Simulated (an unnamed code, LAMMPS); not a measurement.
# Settings and their price: Na+ FSI- in dimethoxyethane and ethylene carbonate and a fluorinated ether (TTE) at 430 K (144 atoms)

Density of this cell: 1.38 g/cm³. The cell holds 144 atoms: 36 F, 34 C, 22 O, 44 H, 2 N, 4 S and 2 Na. Its edges and angles: a = 12.681 Å, b = 12.681 Å, c = 12.681 Å, α = 90.0°, β = 90.0°, γ = 90.0°. 2 dimethoxyethane, 2 ethylene carbonate, 4 a fluorinated ether (TTE), 2 Na+, 2 FSI- placed at random, at 1.38 g/cm³; overlaps pushed apart, then 10 ps at 550 K with Joung-Cheatham ions (J. Phys. Chem. B 112, 9020 (2008)); MMFF94 bonds, angles, torsions, charges and radii (Halgren, J. Comput. Chem. 17, 490 (1996)) in harmonic and 12-6 forms; charges of ions scaled by 0.8. Snapshot after 30 ps at 430 K and fixed volume.

Geometry: as built.

Reference run: Kohn-Sham DFT, PBE+D3(BJ), PAW (set soft_2), plane waves (unnamed code), cutoff 420 eV, Γ point, fixed occupations.

| Item | Value |
| --- | --- |
| r.m.s. force component | 1.08 eV/Å |
| pressure | 1.003 GPa |
| gap (highest filled to lowest empty level) | 4.576 eV |
| SCF cycles | 11 |
| time | 10 s on 8 threads of Intel Xeon 6975P-C (Granite Rapids), shared host |

Variants, in no order:
A. own harder PAW set (1050 eV)
B. functional r2SCAN+D3(BJ) (500 eV)
C. support functions medium
D. functional PBE0+D3(BJ)
E. charge +1 (smearing 0.025 eV, spin polarised)

Q: Order the variants from the smallest to the largest r.m.s. change of the forces.

C, A, E, B, D.

```csv
variant,"Δ force, r.m.s. (meV/Å)",share of r.m.s. force (%)
C. support functions medium,5.73,0.531
A. own harder PAW set (1050 eV),14.2,1.32
"E. charge +1 (smearing 0.025 eV, spin polarised)",110,10.2
B. functional r2SCAN+D3(BJ) (500 eV),236,21.8
D. functional PBE0+D3(BJ),409,37.9
```

[Logs are printed without paths, hosts, clocks, repeated set-up lines and the standing remarks that a program may print on its own settings, such as how far it seeks lower states.]

[Hosts, paths, dates, database ids (printed as entryN), source tags and the programs' standing remarks are cut or masked in the printed files.]

[The MMFF94 radii named for the starting cell were scaled by 0.96; in molecules described by MMFF94, hydrogen bound to N, O or S took a small fixed 12-6 site in their place.]
